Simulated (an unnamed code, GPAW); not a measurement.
**Ga2TeS (model structure): second-harmonic generation and kin**

Aim: the second-order susceptibility of Ga2TeS (model structure), which has no centre of inversion. The cell was made here by substitution or stacking, whether or not such a phase is known. The cell is first relaxed with the unnamed code.

Calculated with GPAW 26.7.0; DFT, RPBE, plane-wave PAW (GPAW data sets), scalar-relativistic, independent-particle second-harmonic generation.

Most raw output is cut from this account.

## Step 1: Starting point

The cell holds 4 atoms: 1 Te, 2 Ga and 1 S. Cell: a = 3.856 Å, b = 3.856 Å, c = 33.552 Å, α = 90.0°, β = 90.0°, γ = 120.0°. All Se replaced by Te in a single layer of Ga2SeS. Vacuum lies along c. The height across the vacuum is the one that the program set for its solve, not the one typed.

As a file:

```cif
data_structure
_symmetry_space_group_name_H-M 'P 1'
_symmetry_Int_Tables_number 1
_cell_length_a 3.8559
_cell_length_b 3.8559
_cell_length_c 33.5519
_cell_angle_alpha 90.000
_cell_angle_beta 90.000
_cell_angle_gamma 120.000
_cell_volume 432.02
loop_
_atom_site_label
_atom_site_type_symbol
_atom_site_fract_x
_atom_site_fract_y
_atom_site_fract_z
_atom_site_occupancy
Te1 Te 0.00000 0.00000 0.23601 1
Ga2 Ga 0.66667 0.33333 0.34952 1
Ga3 Ga 0.66667 0.33333 0.27326 1
S4 S 0.00000 0.00000 0.38134 1
```

## Step 2: Relaxation

Spectra hang on bond lengths, so the cell is first brought to its minimum.

This step: DFT, RPBE, plane-wave PAW, default files, scalar-relativistic, relaxation (unnamed code).

input.yaml

```yaml
crystal:
  lattice:
    - [3.8559378695, -2.9e-09, 0.0]
    - [-1.9279689323, 3.3393401519, 0.0]
    - [0.0, 0.0, 20.71316188]
  atoms:
    - { symbol: Te, position: [0.0, 0.0, 0.38229798] }
    - { symbol: Ga, position: [0.6666666667, 0.3333333333, 0.56615765] }
    - { symbol: Ga, position: [0.6666666667, 0.3333333333, 0.4426425] }
    - { symbol: S, position: [0.0, 0.0, 0.61770202] }
  periodic: [true, true, false]
kpoints:
  mp_grid: { grid: [7, 7, 1] }
scf:
  occupations: { method: fermi_dirac, width: 0.05 }
hamiltonian:
  xc: rpbe
output:
  forces: true
  stress: true
relax:
  f_tol: 0.02
  max_steps: 50
  cell: {}
```

Command:

```console
$ dft run input.yaml --threads 1 --pin off --max-ram 4096MiB --backend cpu --events-out ev --progress --plain --runs-dir out
```

Run time: 48 s. Hardware: 1 thread of Arm Neoverse V2, shared host; peak memory 0.55 GiB.

With the open boundary the program solves in a cell lengthened to 33.6 Å along the normal; volumes below are of that cell.

Step by step:

| step | energy less that of the first step (eV) | largest force component (eV/Å) | volume (Å³) |
| --- | --- | --- | --- |
| 1 | 0.0000 | 1.6682 | 432.02 |
| 2 | -0.1129 | 0.9329 | 447.33 |
| 3 | -0.1720 | 0.1193 | 452.22 |
| 4 | -0.1735 | 0.0204 | 452.64 |
| 5 | -0.1736 | 0.0041 | 453.44 |
| 6* | -0.1746 | 0.0041 | 453.44 |

Relaxation steps marked * repeat the geometry before them on a plane-wave basis chosen anew for their cell, so energy and pressure can jump there.

Forces are held to the 6 operations that the run works with; a distortion that breaks them can't arise in this run.

| cell as run | before | after | change |
| --- | --- | --- | --- |
| a (Å) | 3.856 | 3.950 | +2.4 % |
| b (Å) | 3.856 | 3.950 | +2.4 % |

The atoms that moved most (Å, along periodic axes as changes of fractional coordinates times the final cell, across vacuum about the mean position):

| atom | dx | dy | dz | length |
| --- | --- | --- | --- | --- |
| Ga3 | 0.000 | 0.000 | 0.089 | 0.089 |
| S4 | 0.000 | 0.000 | -0.087 | 0.087 |
| Te1 | 0.000 | 0.000 | -0.032 | 0.032 |
| Ga2 | 0.000 | 0.000 | 0.030 | 0.030 |

The relaxed structure:

```xyz
4
Lattice="3.9503 0.0000 0.0000 -1.9752 3.4211 0.0000 0.0000 0.0000 33.5519" Properties=species:S:1:pos:R:3
Te    0.0000    0.0000    7.8869
Ga    1.9752    1.1404   11.7564
Ga    1.9752    1.1404    9.2578
S     0.0000    0.0000   12.7075
```

The relaxation ends with a largest force component of 0.0041 eV/Å.

## Step 3: Ground state

First the ground state: is it a metal or has it a gap?

This step: DFT, RPBE, plane-wave PAW (GPAW data sets), scalar-relativistic, ground state (GPAW 26.7.0).

The cell differs from the one that the last finished run ended in (c 33.552 → 20.713 Å).

gs.py

```python
from ase import Atoms
from ase.dft.bandgap import bandgap
from gpaw import GPAW, PW, FermiDirac

atoms = Atoms(['Te', 'Ga', 'Ga', 'S'],
              cell=[[3.950341068028, -0.000000002893, 0.000000000000],
                    [-1.975170531508, 3.421095719972, 0.000000000000],
                    [0.000000000000, 0.000000000000, 20.713161880000]],
              scaled_positions=[[1.000000000000, 0.000000000000, 0.383633074200],
                                [0.666666666667, 0.333333333333, 0.570450923400],
                                [0.666666666667, 0.333333333333, 0.449819985700],
                                [1.000000000000, 0.000000000000, 0.616366925800]],
              pbc=[True, True, False])
atoms.calc = GPAW(mode=PW(400), xc='RPBE', kpts={'size': (7, 7, 1), 'gamma': True},
                  occupations=FermiDirac(0.05), maxiter=150, txt='gs.txt')
print('energy (eV)', atoms.get_potential_energy())
print('Fermi level (eV)', atoms.calc.get_fermi_level())
print('valence electrons', atoms.calc.get_number_of_electrons())
print('gap (eV)', bandgap(atoms.calc, output=None)[0])
print('direct gap (eV)', bandgap(atoms.calc, direct=True, output=None)[0])
atoms.calc.write('gs.gpw')
```

Command:

```console
$ OMP_NUM_THREADS=1 python gs.py
```

This step gave:

- energy: -13.70 eV
- Fermi energy: -1.210 eV
- gap on the k-mesh: 1.003 eV
- direct gap on the mesh: 1.003 eV
- electrons: 18

There is a gap, 1.00 eV on this mesh (points off the mesh can give less).

## Step 4: Momentum matrix elements

Second-order sums need momentum matrix elements between all pairs of bands on a mesh that isn't folded by the point group.

This step: DFT, RPBE, plane-wave PAW (GPAW data sets), scalar-relativistic, bands at fixed density, momentum matrix elements (GPAW 26.7.0).

nlo.py

```python
from ase.dft.bandgap import bandgap
from gpaw import GPAW, FermiDirac
from gpaw.nlopt.matrixel import make_nlodata

calc = GPAW('gs.gpw').fixed_density(kpts={'size': (18, 18, 1), 'gamma': True}, nbands=31, convergence={'bands': 25},
                                    occupations=FermiDirac(0.001), symmetry={'point_group': False, 'time_reversal': True}, txt='nlo.txt')
print('gap (eV)', bandgap(calc, output=None)[0])
print('direct gap (eV)', bandgap(calc, direct=True, output=None)[0])
print('top band over the Fermi level (eV)', min(calc.get_eigenvalues(kpt=k)[24] for k in range(len(calc.get_ibz_k_points()))) - calc.get_fermi_level())
calc.write('nlo.gpw', mode='all')
make_nlodata('nlo.gpw', ni=0, nf=25).write('mml.npz')
```

Command:

```console
$ OMP_NUM_THREADS=1 python nlo.py
```

## Step 5: Second-harmonic generation

The second-order response, which needs sums over three bands.

This step: DFT, RPBE, plane-wave PAW (GPAW data sets), scalar-relativistic, independent-particle second-harmonic generation (GPAW 26.7.0).

shg.py

```python
import numpy as np
from gpaw.mpi import world
from gpaw.nlopt.basic import NLOData
from gpaw.nlopt.shg import get_shg

nlodata = NLOData.load('mml.npz', comm=world)
w = np.linspace(0.05, 6, 121)
for pol in ['xxy', 'xxz', 'zxx', 'zzz']:
    x = get_shg(nlodata, freqs=w, eta=0.05, pol=pol, eshift=0, gauge='lg', out_name=f'shg_{pol}.npy')
    np.savetxt(f'shg_{pol}.txt', np.c_[w, x[1].real * 1e12, x[1].imag * 1e12], fmt='%.5g', header='eV, Re and Im chi(2) in pm/V')
```

Command:

```console
$ OMP_NUM_THREADS=1 python shg.py
```

Numbers from this step:

```
largest chi(2) component at low energy : 118.0 nm pm/V
largest chi(2) at a resonance          : 1153 nm pm/V
```

Sum at mesh points, not converged in k. |χ(2)(−2ω;ω,ω)| against pump photon energy; values in nm pm/V:

| pump photon energy (eV) | xxy | xxz | zxx | zzz |
| --- | --- | --- | --- | --- |
| 0.5 | 211 | 188 | 204 | 89.7 |
| 1.0 | 56.5 | 135 | 144 | 196 |
| 1.5 | 366 | 219 | 30.4 | 444 |
| 2.0 | 400 | 380 | 197 | 339 |
| 2.5 | 544 | 291 | 74.8 | 908 |
| 3.0 | 171 | 176 | 317 | 171 |
| 3.5 | 200 | 220 | 147 | 587 |
| 4.0 | 139 | 146 | 79.4 | 238 |
| 4.5 | 241 | 125 | 230 | 188 |
| 5.0 | 113 | 23.9 | 63.3 | 56.7 |
| 5.5 | 43.8 | 34.5 | 67.8 | 9.61 |
| 6.0 | 24.3 | 32.8 | 16.3 | 45.0 |

## Step 6: Shift current

The shift current is the intrinsic part of the bulk photovoltaic effect.

This step: DFT, RPBE, plane-wave PAW (GPAW data sets), scalar-relativistic, independent-particle shift current (GPAW 26.7.0).

shift.py

```python
import numpy as np
from gpaw.mpi import world
from gpaw.nlopt.basic import NLOData
from gpaw.nlopt.shift import get_shift

nlodata = NLOData.load('mml.npz', comm=world)
w = np.linspace(0.0, 8, 121)
for pol in ['xxy', 'xxz', 'zxx', 'zzz']:
    x = get_shift(nlodata, freqs=w, eta=0.1, pol=pol, eshift=0, Etol=0.01, out_name=f'shift_{pol}.npy')
    np.savetxt(f'shift_{pol}.txt', np.c_[w, x[1].real * 1e6], fmt='%.5g', header='eV, sigma in uA/V^2')
```

Command:

```console
$ OMP_NUM_THREADS=1 python shift.py
```

Numbers from this step:

- largest shift conductivity in size: 56.51 nm uA/V²

Sum at mesh points, not converged in k. Shift-current conductivity against photon energy; values in nm uA/V²:

| photon energy (eV) | xxy | xxz | zxx | zzz |
| --- | --- | --- | --- | --- |
| 0.0 | 0 | 0 | 0 | 0 |
| 0.5 | 0.199 | 0.207 | 0.213 | 0.124 |
| 1.0 | 2.19 | 1.75 | 3.53 | 0.398 |
| 1.5 | 2.06 | 9.01 | 1.75 | 3.02 |
| 2.0 | -0.677 | 4.24 | 1.44 | 6.21 |
| 2.5 | 0.495 | 2.88 | 3.69 | 15.9 |
| 3.0 | 5.46 | 7.14 | 10.9 | 15.3 |
| 3.5 | 53.1 | 28.3 | 25.8 | 5.07 |
| 4.0 | 26.6 | 27.0 | 4.48 | 1.05 |
| 4.5 | 33.0 | -1.73 | -12.0 | -0.249 |
| 5.0 | 40.0 | -11.6 | -10.3 | -2.33 |
| 5.5 | 35.7 | 9.30 | -2.55 | 2.01 |
| 6.0 | 9.56 | -6.51 | -1.67 | 1.57 |
| 6.5 | 4.53 | 1.46 | -7.08 | -4.85 |
| 7.0 | -1.40 | 0.973 | -9.30 | -6.75 |
| 7.5 | 4.79 | 3.38 | -11.4 | -3.34 |
| 8.0 | 2.70 | -2.49 | -8.14 | 1.44 |

## Step 7: Broadening in the shift current, 0.2 eV

Only the lines' width or shape changes, not the transitions.

shift.py

```python
import numpy as np
from gpaw.mpi import world
from gpaw.nlopt.basic import NLOData
from gpaw.nlopt.shift import get_shift

nlodata = NLOData.load('mml.npz', comm=world)
w = np.linspace(0.0, 8, 121)
for pol in ['xxy', 'xxz']:
    x = get_shift(nlodata, freqs=w, eta=0.2, pol=pol, eshift=0, Etol=0.01, out_name=f'shift_{pol}.npy')
    np.savetxt(f'shift_{pol}.txt', np.c_[w, x[1].real * 1e6], fmt='%.5g', header='eV, sigma in uA/V^2')
```

Command:

```console
$ OMP_NUM_THREADS=1 python shift.py
```

Read-outs, printed or worked out from the files:

```
largest shift conductivity in size : 41.83 nm uA/V²
```

Sum at mesh points, not converged in k. Shift-current conductivity against photon energy; values in nm uA/V²:

| photon energy (eV) | xxy | xxz |
| --- | --- | --- |
| 0.0 | 0 | 0 |
| 0.5 | 0.380 | 0.397 |
| 1.0 | 1.89 | 1.73 |
| 1.5 | 2.22 | 7.08 |
| 2.0 | 0.430 | 5.10 |
| 2.5 | 2.45 | 3.30 |
| 3.0 | 9.25 | 7.44 |
| 3.5 | 40.1 | 23.4 |
| 4.0 | 29.3 | 23.5 |
| 4.5 | 33.2 | 1.43 |
| 5.0 | 37.4 | -6.16 |
| 5.5 | 30.4 | 5.05 |
| 6.0 | 12.0 | -2.50 |
| 6.5 | 5.11 | 1.55 |
| 7.0 | 0.553 | 2.21 |
| 7.5 | 4.46 | 2.35 |
| 8.0 | 3.19 | -1.77 |

## Step 8: Summary of results

```
largest chi(2) component at low energy (second-harmonic generation, xxy)     : 118 nm pm/V
largest shift conductivity in size (shift current)                           : 56.5 nm uA/V²
largest shift conductivity in size (broadening in the shift current, 0.2 eV) : 41.8 nm uA/V²
```

What this shows: The largest component at low energy is 118 nm pm/V; the highest resonance of the components run reaches 1153 nm pm/V on the program's fine grid, a height that hangs on mesh and broadening. Heights and fine structure depend on the k-mesh and the broadening typed. These are independent-particle sums without local fields or excitons, and a gap that is too small makes χ(2) too large. The scripts print values over the cell's volume; the tables give them times the cell height, 2.07 nm. Far below the gap xxz and zxx should agree (Kleinman symmetry); they don't here, so these values are doubtful. Spin-orbit coupling is left out although heavy atoms are present.

[Machine, clock and banner lines and Python warnings are left out of the logs.]

[Logs are printed without paths, hosts, clocks, repeated set-up lines and the standing remarks that a program may print on its own settings, such as how far it seeks lower states.]

[Hosts, paths, dates, database ids (printed as entryN), source tags and the programs' standing remarks are cut or masked in the printed files.]
